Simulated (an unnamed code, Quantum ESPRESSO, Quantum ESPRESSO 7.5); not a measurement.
# The work function of Nb(110), 5 layers, level by level

How much energy does it take to lift an electron out of Nb(110), 5 layers, and how far do the settings matter?

Program: Quantum ESPRESSO 7.5. Level of theory: plane-wave DFT, PBE, GBRV ultrasoft pseudopotentials (geometry and cross-check by the unnamed code with PAW datasets; geometry under PBE). Results are calculated unless marked as measured.

**Measured values to reproduce.**

For Nb (clean (110) face), “Anisotropic work function of elemental crystals” (2019, arxiv:1902.07811) quotes earlier work: work function (clean (110) face) 4.63 eV.

## (1) The starting structure

The cell holds 5 atoms: 5 Nb. Its edges and angles: a = 2.858 Å, b = 2.858 Å, c = 25.334 Å, α = 90.0°, β = 90.0°, γ = 70.5°. It derives from Nb. Vacuum lies along c.

## (2) Geometry from the unnamed code

The geometry comes first, from a plane-wave PAW code, so that the later runs on this slab share one structure.

input.yaml

```yaml
crystal:
  lattice:
    - [2.3334523779, -1.65, 0.0]
    - [2.3334523779, 1.65, 0.0]
    - [0.0, 0.0, 25.3338095117]
  atoms:
    - { symbol: Nb, position: [0.0, 0.0, 0.3157835381] }
    - { symbol: Nb, position: [0.5, 0.5, 0.407891769] }
    - { symbol: Nb, position: [0.0, 0.0, 0.5] }
    - { symbol: Nb, position: [0.5, 0.5, 0.592108231] }
    - { symbol: Nb, position: [0.0, 0.0, 0.6842164619] }
kpoints:
  mp_grid: { grid: [10, 10, 1] }
hamiltonian:
  xc: pbe
scf:
  occupations: { method: fermi_dirac, width: 0.1 }
  convergence: { dr2_threshold: 1.0e-08 }
efield:
  axis: 3
  dipole_correction: true
  ramp_position: 0.97
  ramp_width: 0.04
relax:
  f_tol: 0.01
  constraints: [{ sites: [2] }]
output:
  write_potential: true
  write_density: true
  volumetric_format: npy
```

Launch:

```
$ dft run input.yaml --threads 4 --pin off --max-ram 8192MiB --backend cpu --events-out ev --progress --plain --runs-dir out
```

Numbers of over 12 decimals in the logs are rounded to 6 here.

Log:

```text
Engine: dft, aarch64-unknown-linux-gnu
Pseudopotentials: kind: paw
Pseudopotential: Nb, paw, valence charge 13, recommended cutoff 420 eV (normal), Nb.paw
Functional definition: PBE
  parameter kappa = 0.804
  parameter beta = 0.066725
  exchange = pbe_x(kappa = kappa, mu = beta*pi^2/3)
  correlation = pbe_c(beta = beta)
Crystal: 5 atoms, lattice volume = 195.080 Å³
Basis set: ecut = 420 eV, 3843 PW (Γ), exchange–correlation on 40×40×360 points (8 copies of the dense FFT grid, shifted against one another)
Bands: 39, of which v1, the nominal top of the filled ones, is band 33 counted from 1 (32 counted from 0)
Symmetry: 4 space group operations
k-points: 31 of 100
Non-local potential: Nb, projectors of the file, l = 0: 3, l = 1: 2, l = 2: 2, l = 3: 1
PAW form: soft (Blöchl's): semilocal exchange-correlation on the pseudo side does not see the compensation charge
PAW one-centre angular grid: Nb, 590 points (default); XC on 64 Gauss nodes
Initial density: superposition of atomic densities (neutral atoms: chi_scale 0, normalization atom), corrected by the library's trained network
Initial wavefunctions: pseudopotential atomic-orbital guess
Functional: x = pbe(κ = 0.804, μ = 0.219515), c = pbe(β = 0.066725)
SCF iter   1: F=—  HF=-22759.695116 eV  |F-HF|=—  |Δ(HF+E_count)|=         —  Δρ=1.42e-2  dr2=1.11e1  ethr=1.77e-3  p=0.000 e·Å  D=2.44e-5 V/Å  ΔV_dip=-0.00 eV  dr2_dipole=5.22e-7  V_vac-E_F(+/−)=4.97/4.97 eV  ⟨swp⟩=8.4  Hψ=5665  notcnv=0
efield: sawtooth ramp at fractional position 0.9700 (set: `efield.ramp_position`, or a place that a band, a saddle search or an elastic batch's reference lends), width 0.0400; the density the first Hamiltonian is built on has a dipole p = 0.000 e·Å; the dipole correction subtracts the counter field D = 2.44e-5 V/Å, which shifts the + side's vacuum level by -0.00 eV against the − side's; the planar-averaged density in the ramp window peaks in size at 1.0e-5 e/Å³
preconditioner: auto → LDOS  [metal: Δε(μ)=0.008 eV  Ē_g=3.272 eV  σ=0.100 eV  W_gap=0.02  n_scr=18 (ndim 8)  ℏωp=13.3 eV  f_vac=0.471  D(μ)=6.96/eV (n_scr^D=56)  β→1.0]
SCF iter   2: F=—  HF=-22759.480207 eV  |F-HF|=—  |Δ(HF+E_count)|=   2.15e-1  Δρ=2.81e-3  dr2=5.41e-2  ethr=1.77e-3  p=-0.000 e·Å  D=-2.48e-5 V/Å  ΔV_dip=0.00 eV  dr2_dipole=4.73e-8  V_vac-E_F(+/−)=4.55/4.54 eV  ⟨swp⟩=2.5  Hψ=1586  notcnv=0
SCF iter   3: F=—  HF=-22759.480793 eV  |F-HF|=—  |Δ(HF+E_count)|=   5.86e-4  Δρ=9.57e-4  dr2=1.16e-2  ethr=8.32e-5  p=0.000 e·Å  D=5.58e-6 V/Å  ΔV_dip=-0.00 eV  dr2_dipole=2.47e-7  V_vac-E_F(+/−)=4.57/4.57 eV  ⟨swp⟩=2.6  Hψ=1929  notcnv=0
SCF iter   4: F=—  HF=-22759.480476 eV  |F-HF|=—  |Δ(HF+E_count)|=   3.17e-4  Δρ=1.92e-4  dr2=2.11e-4  ethr=1.78e-5  p=0.000 e·Å  D=1.20e-6 V/Å  ΔV_dip=-0.00 eV  dr2_dipole=4.94e-8  V_vac-E_F(+/−)=4.55/4.55 eV  ⟨swp⟩=1.7  Hψ=1532  notcnv=0
SCF iter   5: F=—  HF=-22759.480495 eV  |F-HF|=—  |Δ(HF+E_count)|=   1.94e-5  Δρ=5.25e-5  dr2=9.95e-6  ethr=3.25e-7  p=0.000 e·Å  D=2.38e-7 V/Å  ΔV_dip=-0.00 eV  dr2_dipole=1.33e-9  V_vac-E_F(+/−)=4.55/4.55 eV  ⟨swp⟩=2.5  Hψ=1920  notcnv=0
SCF iter   6: F=—  HF=-22759.480319 eV  |F-HF|=—  |Δ(HF+E_count)|=   1.76e-4  Δρ=1.95e-5  dr2=7.80e-7  ethr=1.53e-8  p=0.000 e·Å  D=5.74e-7 V/Å  ΔV_dip=-0.00 eV  dr2_dipole=5.69e-10  V_vac-E_F(+/−)=4.55/4.55 eV  ⟨swp⟩=2.6  Hψ=2159  notcnv=0
SCF iter   7: F=—  HF=-22759.480319 eV  |F-HF|=—  |Δ(HF+E_count)|=   6.12e-7  Δρ=7.75e-6  dr2=1.90e-7  ethr=1.20e-9  p=0.000 e·Å  D=7.82e-7 V/Å  ΔV_dip=-0.00 eV  dr2_dipole=6.41e-11  V_vac-E_F(+/−)=4.55/4.55 eV  ⟨swp⟩=2.4  Hψ=2163  notcnv=0
SCF iter   8: F=—  HF=-22759.480319 eV  |F-HF|=—  |Δ(HF+E_count)|=   6.33e-8  Δρ=2.32e-6  dr2=1.32e-8  ethr=2.92e-10  p=0.000 e·Å  D=8.28e-7 V/Å  ΔV_dip=-0.00 eV  dr2_dipole=2.72e-13  V_vac-E_F(+/−)=4.55/4.55 eV  ⟨swp⟩=2.5  Hψ=2122  notcnv=0
SCF iter   9: F=-22759.480319 eV  HF=-22759.480319 eV  |F-HF|=7.35e-10  |Δ(HF+E_count)|=   1.13e-8  Δρ=6.75e-7  dr2=1.04e-9  ethr=1.54e-11  p=0.000 e·Å  D=9.19e-7 V/Å  ΔV_dip=-0.00 eV  dr2_dipole=7.02e-18  V_vac-E_F(+/−)=4.55/4.55 eV  ⟨swp⟩=9.7  Hψ=8364  notcnv=0
SCF 1 converged in 9 iterations: F = -22759.480319 eV  dr2 = 1.04e-9
  greatest PAW one-centre occupation: 0.998 electrons in one spin orbital (limit 2), on the Nb atom at site 3 (counted from 0), in its partial waves of l = 0
relax step   1: F+E_penalty+E_count = -22759.48031939 eV  Δ(F+E_penalty+E_count) = +0.000e0 eV  max|allowed force component| = 3.923e-1 eV/Å  Δτ_max = 0.0000 Å  (9 SCF iters, accepted)
Initial density: handed on by an earlier stage of this run
Initial wavefunctions: those handed on with the density
iter 1 solved again at ethr=1.54e-3 eV; its pass at ethr=3.10e-3 eV (dr2=1.00e0 eV) is discarded
SCF iter   1: F=—  HF=-22759.557506 eV  |F-HF|=—  |Δ(HF+E_count)|=         —  Δρ=1.07e-2  dr2=1.04e0  ethr=1.54e-3  p=-0.000 e·Å  D=-5.77e-7 V/Å  ΔV_dip=0.00 eV  dr2_dipole=1.88e-8  V_vac-E_F(+/−)=4.56/4.56 eV  ⟨swp⟩=1.2  Hψ=4260  notcnv=0
efield: sawtooth ramp at fractional position 0.9700 (set: `efield.ramp_position`, or a place that a band, a saddle search or an elastic batch's reference lends), width 0.0400; the density the first Hamiltonian is built on has a dipole p = -0.000 e·Å; the dipole correction subtracts the counter field D = -5.77e-7 V/Å, which shifts the + side's vacuum level by +0.00 eV against the − side's; the planar-averaged density in the ramp window peaks in size at 2.1e-6 e/Å³
preconditioner: auto → LDOS  [metal: Δε(μ)=0.014 eV  Ē_g=3.306 eV  σ=0.100 eV  W_gap=0.04  n_scr=18 (ndim 8)  ℏωp=13.3 eV  f_vac=0.478  D(μ)=7.24/eV (n_scr^D=56)  β→1.0]
SCF iter   2: F=—  HF=-22759.488388 eV  |F-HF|=—  |Δ(HF+E_count)|=   6.91e-2  Δρ=4.51e-3  dr2=1.18e-1  ethr=1.54e-3  p=0.000 e·Å  D=7.86e-5 V/Å  ΔV_dip=-0.00 eV  dr2_dipole=1.21e-5  V_vac-E_F(+/−)=4.37/4.37 eV  ⟨swp⟩=2.5  Hψ=1784  notcnv=0
SCF iter   3: F=—  HF=-22759.484107 eV  |F-HF|=—  |Δ(HF+E_count)|=   4.28e-3  Δρ=2.36e-3  dr2=5.13e-2  ethr=1.81e-4  p=0.000 e·Å  D=3.80e-5 V/Å  ΔV_dip=-0.00 eV  dr2_dipole=2.64e-6  V_vac-E_F(+/−)=4.47/4.47 eV  ⟨swp⟩=3.1  Hψ=2469  notcnv=0
SCF iter   4: F=—  HF=-22759.478092 eV  |F-HF|=—  |Δ(HF+E_count)|=   6.01e-3  Δρ=9.58e-4  dr2=9.25e-3  ethr=7.89e-5  p=0.000 e·Å  D=1.33e-5 V/Å  ΔV_dip=-0.00 eV  dr2_dipole=4.40e-7  V_vac-E_F(+/−)=4.45/4.45 eV  ⟨swp⟩=1.9  Hψ=1566  notcnv=0
SCF iter   5: F=—  HF=-22759.477330 eV  |F-HF|=—  |Δ(HF+E_count)|=   7.61e-4  Δρ=1.82e-4  dr2=3.20e-4  ethr=1.42e-5  p=0.000 e·Å  D=2.18e-6 V/Å  ΔV_dip=-0.00 eV  dr2_dipole=1.72e-8  V_vac-E_F(+/−)=4.43/4.43 eV  ⟨swp⟩=2.0  Hψ=1540  notcnv=0
[...]
SCF iter   5: F=—  HF=-22759.512332 eV  |F-HF|=—  |Δ(HF+E_count)|=   2.16e-4  Δρ=1.00e-4  dr2=9.42e-5  ethr=3.63e-6  p=0.000 e·Å  D=1.33e-6 V/Å  ΔV_dip=-0.00 eV  dr2_dipole=9.43e-12  V_vac-E_F(+/−)=4.49/4.49 eV  ⟨swp⟩=2.0  Hψ=1571  notcnv=0
SCF iter   6: F=—  HF=-22759.512325 eV  |F-HF|=—  |Δ(HF+E_count)|=   7.33e-6  Δρ=2.35e-5  dr2=4.92e-6  ethr=1.45e-7  p=0.000 e·Å  D=1.00e-6 V/Å  ΔV_dip=-0.00 eV  dr2_dipole=6.37e-10  V_vac-E_F(+/−)=4.49/4.49 eV  ⟨swp⟩=2.2  Hψ=1752  notcnv=0
SCF iter   7: F=—  HF=-22759.512144 eV  |F-HF|=—  |Δ(HF+E_count)|=   1.81e-4  Δρ=5.28e-6  dr2=7.87e-8  ethr=7.57e-9  p=0.000 e·Å  D=7.88e-7 V/Å  ΔV_dip=-0.00 eV  dr2_dipole=7.66e-11  V_vac-E_F(+/−)=4.49/4.49 eV  ⟨swp⟩=2.1  Hψ=1685  notcnv=0
SCF iter   8: F=—  HF=-22759.512144 eV  |F-HF|=—  |Δ(HF+E_count)|=   6.85e-9  Δρ=1.53e-6  dr2=1.83e-8  ethr=1.54e-11  p=0.000 e·Å  D=7.32e-7 V/Å  ΔV_dip=-0.00 eV  dr2_dipole=8.86e-13  V_vac-E_F(+/−)=4.49/4.49 eV  ⟨swp⟩=10.4  Hψ=9309  notcnv=0
SCF iter   9: F=-22759.512144 eV  HF=-22759.512144 eV  |F-HF|=1.86e-10  |Δ(HF+E_count)|=   7.59e-9  Δρ=3.52e-7  dr2=4.30e-10  ethr=1.54e-11  p=0.000 e·Å  D=7.30e-7 V/Å  ΔV_dip=-0.00 eV  dr2_dipole=1.27e-12  V_vac-E_F(+/−)=4.49/4.49 eV  ⟨swp⟩=9.1  Hψ=7592  notcnv=0
SCF 3 converged in 9 iterations: F = -22759.512144 eV  dr2 = 4.30e-10
  greatest PAW one-centre occupation: 0.998 electrons in one spin orbital (limit 2), on the Nb atom at site 1 (counted from 0), in its partial waves of l = 0
relax step   3: F+E_penalty+E_count = -22759.51214399 eV  Δ(F+E_penalty+E_count) = -3.182e-2 eV  max|allowed force component| = 2.038e-2 eV/Å  Δτ_max = 0.0543 Å  (9 SCF iters, accepted)
SCF iter   1: F=—  HF=-22759.513282 eV  |F-HF|=—  |Δ(HF+E_count)|=         —  Δρ=1.26e-3  dr2=3.68e-2  ethr=1.89e-4  p=0.000 e·Å  D=6.48e-7 V/Å  ΔV_dip=-0.00 eV  dr2_dipole=8.11e-11  V_vac-E_F(+/−)=4.50/4.50 eV  ⟨swp⟩=2.1  Hψ=1933  notcnv=0
efield: sawtooth ramp at fractional position 0.9700 (set: `efield.ramp_position`, or a place that a band, a saddle search or an elastic batch's reference lends), width 0.0400; the density the first Hamiltonian is built on has a dipole p = 0.000 e·Å; the dipole correction subtracts the counter field D = 6.48e-7 V/Å, which shifts the + side's vacuum level by -0.00 eV against the − side's; the planar-averaged density in the ramp window peaks in size at 9.8e-7 e/Å³
preconditioner: auto → LDOS  [metal: Δε(μ)=0.006 eV  Ē_g=3.238 eV  σ=0.100 eV  W_gap=0.01  n_scr=18 (ndim 8)  ℏωp=13.3 eV  f_vac=0.472  D(μ)=7.50/eV (n_scr^D=56)  β→1.0]
SCF iter   2: F=—  HF=-22759.512466 eV  |F-HF|=—  |Δ(HF+E_count)|=   8.16e-4  Δρ=2.90e-4  dr2=1.04e-3  ethr=5.67e-5  p=0.000 e·Å  D=9.64e-6 V/Å  ΔV_dip=-0.00 eV  dr2_dipole=6.03e-7  V_vac-E_F(+/−)=4.48/4.49 eV  ⟨swp⟩=1.0  Hψ=1457  notcnv=0
SCF iter   3: F=—  HF=-22759.512455 eV  |F-HF|=—  |Δ(HF+E_count)|=   1.09e-5  Δρ=1.75e-4  dr2=1.81e-4  ethr=1.60e-6  p=0.000 e·Å  D=9.23e-7 V/Å  ΔV_dip=-0.00 eV  dr2_dipole=4.50e-9  V_vac-E_F(+/−)=4.49/4.49 eV  ⟨swp⟩=2.1  Hψ=1722  notcnv=0
SCF iter   4: F=—  HF=-22759.512434 eV  |F-HF|=—  |Δ(HF+E_count)|=   2.14e-5  Δρ=4.36e-5  dr2=1.41e-5  ethr=2.78e-7  p=0.000 e·Å  D=1.28e-6 V/Å  ΔV_dip=-0.00 eV  dr2_dipole=1.86e-9  V_vac-E_F(+/−)=4.49/4.49 eV  ⟨swp⟩=2.1  Hψ=1937  notcnv=0
SCF iter   5: F=—  HF=-22759.512431 eV  |F-HF|=—  |Δ(HF+E_count)|=   2.49e-6  Δρ=1.14e-5  dr2=6.13e-7  ethr=2.16e-8  p=0.000 e·Å  D=7.16e-7 V/Å  ΔV_dip=-0.00 eV  dr2_dipole=6.04e-12  V_vac-E_F(+/−)=4.49/4.49 eV  ⟨swp⟩=3.1  Hψ=2204  notcnv=0
SCF iter   6: F=—  HF=-22759.512252 eV  |F-HF|=—  |Δ(HF+E_count)|=   1.79e-4  Δρ=3.83e-6  dr2=6.30e-8  ethr=9.43e-10  p=0.000 e·Å  D=5.82e-7 V/Å  ΔV_dip=-0.00 eV  dr2_dipole=6.03e-11  V_vac-E_F(+/−)=4.49/4.49 eV  ⟨swp⟩=2.3  Hψ=1793  notcnv=0
SCF iter   7: F=—  HF=-22759.512253 eV  |F-HF|=—  |Δ(HF+E_count)|=   4.11e-8  Δρ=1.49e-6  dr2=1.30e-8  ethr=1.54e-11  p=0.000 e·Å  D=6.66e-7 V/Å  ΔV_dip=-0.00 eV  dr2_dipole=2.47e-14  V_vac-E_F(+/−)=4.49/4.49 eV  ⟨swp⟩=10.3  Hψ=8855  notcnv=0
SCF iter   8: F=-22759.512253 eV  HF=-22759.512253 eV  |F-HF|=8.91e-10  |Δ(HF+E_count)|=   1.19e-9  Δρ=3.82e-7  dr2=2.53e-10  ethr=1.54e-11  p=0.000 e·Å  D=6.69e-7 V/Å  ΔV_dip=-0.00 eV  dr2_dipole=2.78e-13  V_vac-E_F(+/−)=4.49/4.49 eV  ⟨swp⟩=9.1  Hψ=7828  notcnv=0
SCF 4 converged in 8 iterations: F = -22759.512253 eV  dr2 = 2.53e-10
relax step   4: F+E_penalty+E_count = -22759.51225254 eV  Δ(F+E_penalty+E_count) = -1.086e-4 eV  max|allowed force component| = 6.560e-3 eV/Å  Δτ_max = 0.0126 Å  (8 SCF iters, accepted)
NSCF: frozen V_eff on 31 k-points
the band table was solved once a step of the walk had ended and its energy, with any forces and stress, was formed, with the checks that follow a solve (5533 applications of the Hamiltonian). They found nothing against the state; the energy, forces and stress were not computed again (output.eigenvalues in the input reference)
WARN: The output density's exchange-correlation potential varies sharply where the density is thin. Do not read a vacuum level from v_tot or v_xc, or from such a field of the output density. On a cell that repeats whose density bears no net charge and no dipole along the vacuum's axis use v_es (v_loc + v_h of the components); under efield.dipole_correction with no amplitude use v_es + v_field, which holds any externa [...]
SCF converged after 8 iterations
Free energy (F): -22759.512253 eV
Harris-Foulkes:  -22759.512253 eV  (|F-HF|=8.91e-10)
Internal energy: -22759.268755 eV  (E = F + TS)
E sigma→0 (E₀):  -22759.390504 eV
Entropy (-TS):   -0.243498 eV (-48.700 meV/atom)
Fermi energy:    5.959734 eV
Dipole field:    D = -0.000000 V/Å  (p = -0.000000 e·Å, saw-weighted, corrected)
Work function:   Φ+ = 4.4918 eV   Φ− = 4.4919 eV
Levels:          The Fermi level and band energies are counted from a zero that moves with the ramp; work functions are not
--- Per-component energies (eV) ---
  E_band       = -1110.998337
  E_kinetic    = 1972.060608
  E_local      = -66716.919692  (includes V_loc(G=0)·N_el)
  E_nonlocal   = 601.802273
  E_hartree    = 32316.546159
  E_xc         = -875.687205
  E_vxc        = -1062.016208  (∫ρ·V_xc dr)
  E_paw        = -15367.589903  (= ΣΔE_a)
  E_vpaw       = -539.020160  (= ΣTr[D̂ρ^β])
  E_aug_tail   = 0.000034  (compensation charges beyond the density's cutoff)
  E_efield     = 0.000000  (sawtooth field / dipole correction)
  E_vefield    = 0.000001  (∫n·V_field dr)
  E_ewald      = 25310.518971
  E_smearing   = -0.243498  (= −TS)
  E_closure    = -0.000000  (closes the sum)
  Σ components = -22759.512253   (vs F -22759.512253, Δ=0.00e0)
--- Forces (eV/Å), atoms counted from 1 ---
  atom   1  Nb     0.00000000     0.00000000    -0.00630501
  atom   2  Nb     0.00000000     0.00000000    -0.00655756
  atom   3  Nb     0.00000000     0.00000000    -0.00000103
  atom   4  Nb    -0.00000000    -0.00000000     0.00655959
  atom   5  Nb    -0.00000000    -0.00000000     0.00630426
  max |Σ_I F_I| component: 2.50e-7 eV/Å
--- Band table (eV; the first three rows and the last of 31) ---
  k-point 0: bands = [... 29 lower, 5.6173, 5.6927, 6.1098, 6.1404, 6.1495, 6.4692, 7.0179, 7.1220, ... 2 higher]
  k-point 1: bands = [... 29 lower, 5.4596, 5.7002, 5.8847, 5.9717, 6.3577, 6.5827, 6.6059, 7.2101, ... 2 higher]
  k-point 2: bands = [... 29 lower, 5.2147, 5.3506, 5.6132, 5.7344, 5.8547, 6.1821, 7.1057, 7.1349, ... 2 higher]
  k-point 30: bands = [... 29 lower, 5.2124, 5.9152, 6.8011, 7.7137, 7.8028, 8.0275, 8.8299, 8.8466, ... 2 higher]
--- Relaxed structure (4 steps of the walk, 3 accepted, 0 SCFs on fresh bases) ---
  F+E_penalty+E_count = -22759.51225254 eV   max|allowed force component| = 6.560e-3 eV/Å
  atoms:
    - { symbol: Nb, position: [-7.958925413462065e-19, -7.958925413462052e-19, 0.318425] }
    - { symbol: Nb, position: [0.500000, 0.500000, 0.406920] }
    - { symbol: Nb, position: [0.0, 0.0, 0.5] }
    - { symbol: Nb, position: [0.500000, 0.500000, 0.593080] }
    - { symbol: Nb, position: [7.958935025397756e-19, 7.95893502539774e-19, 0.681575] }
```

The job ended after 26 s (4 threads of Arm Neoverse V1, shared host; peak memory 0.55 GiB; 1.7 min of CPU time).

Relaxation path:

| step | energy less that of the first step (eV) | largest force component (eV/Å) |
| --- | --- | --- |
| 1 | 0.0000 | 0.3923 |
| 2 | 0.0032 | 0.4993 |
| 3 | -0.0318 | 0.0204 |
| 4 | -0.0319 | 0.0066 |

Relaxation step 2 was tried and not accepted.

The atoms that moved most (Å):

| atom | dx | dy | dz | length |
| --- | --- | --- | --- | --- |
| Nb5 | 0.000 | 0.000 | -0.067 | 0.067 |
| Nb1 | 0.000 | 0.000 | 0.067 | 0.067 |
| Nb2 | 0.000 | 0.000 | -0.025 | 0.025 |
| Nb4 | 0.000 | 0.000 | 0.025 | 0.025 |

Final coordinates:

```xyz
5
Lattice="2.3335 -1.6500 0.0000 2.3335 1.6500 0.0000 0.0000 0.0000 25.3338" Properties=species:S:1:pos:R:3
Nb    0.0000    0.0000    8.0669
Nb    2.3335    0.0000   10.3088
Nb    0.0000    0.0000   12.6669
Nb    2.3335    0.0000   15.0250
Nb    0.0000    0.0000   17.2669
```

The relaxation lowers the energy by 6 meV an atom. Held were the atoms numbered 3; the forces quoted are those on the free ones.

This step gave:

| Item | Value |
| --- | --- |
| free energy | -22759.5123 eV |
| energy at zero smearing | -22759.3905 eV |
| smearing term TS | 0.2435 eV |
| Fermi energy | 5.960 eV |
| symmetry operations | 4 |
| work function of the upper face | 4.492 eV |
| work function of the lower face | 4.492 eV |
| dipole along the normal | -5.35e-8 e·Å |

(Continued in part 2 of 5.)

[Logs are printed without paths, hosts, clocks, repeated set-up lines and the standing remarks that a program may print on its own settings, such as how far it seeks lower states.]

[Hosts, paths, dates, database ids (printed as entryN), source tags and the programs' standing remarks are cut or masked in the printed files.]

[Maps of the electrostatic potential energy from the unnamed code leave out the sawtooth potential of an applied field or a dipole correction, so their vacuum need not be flat; planar profiles and work functions include it.]
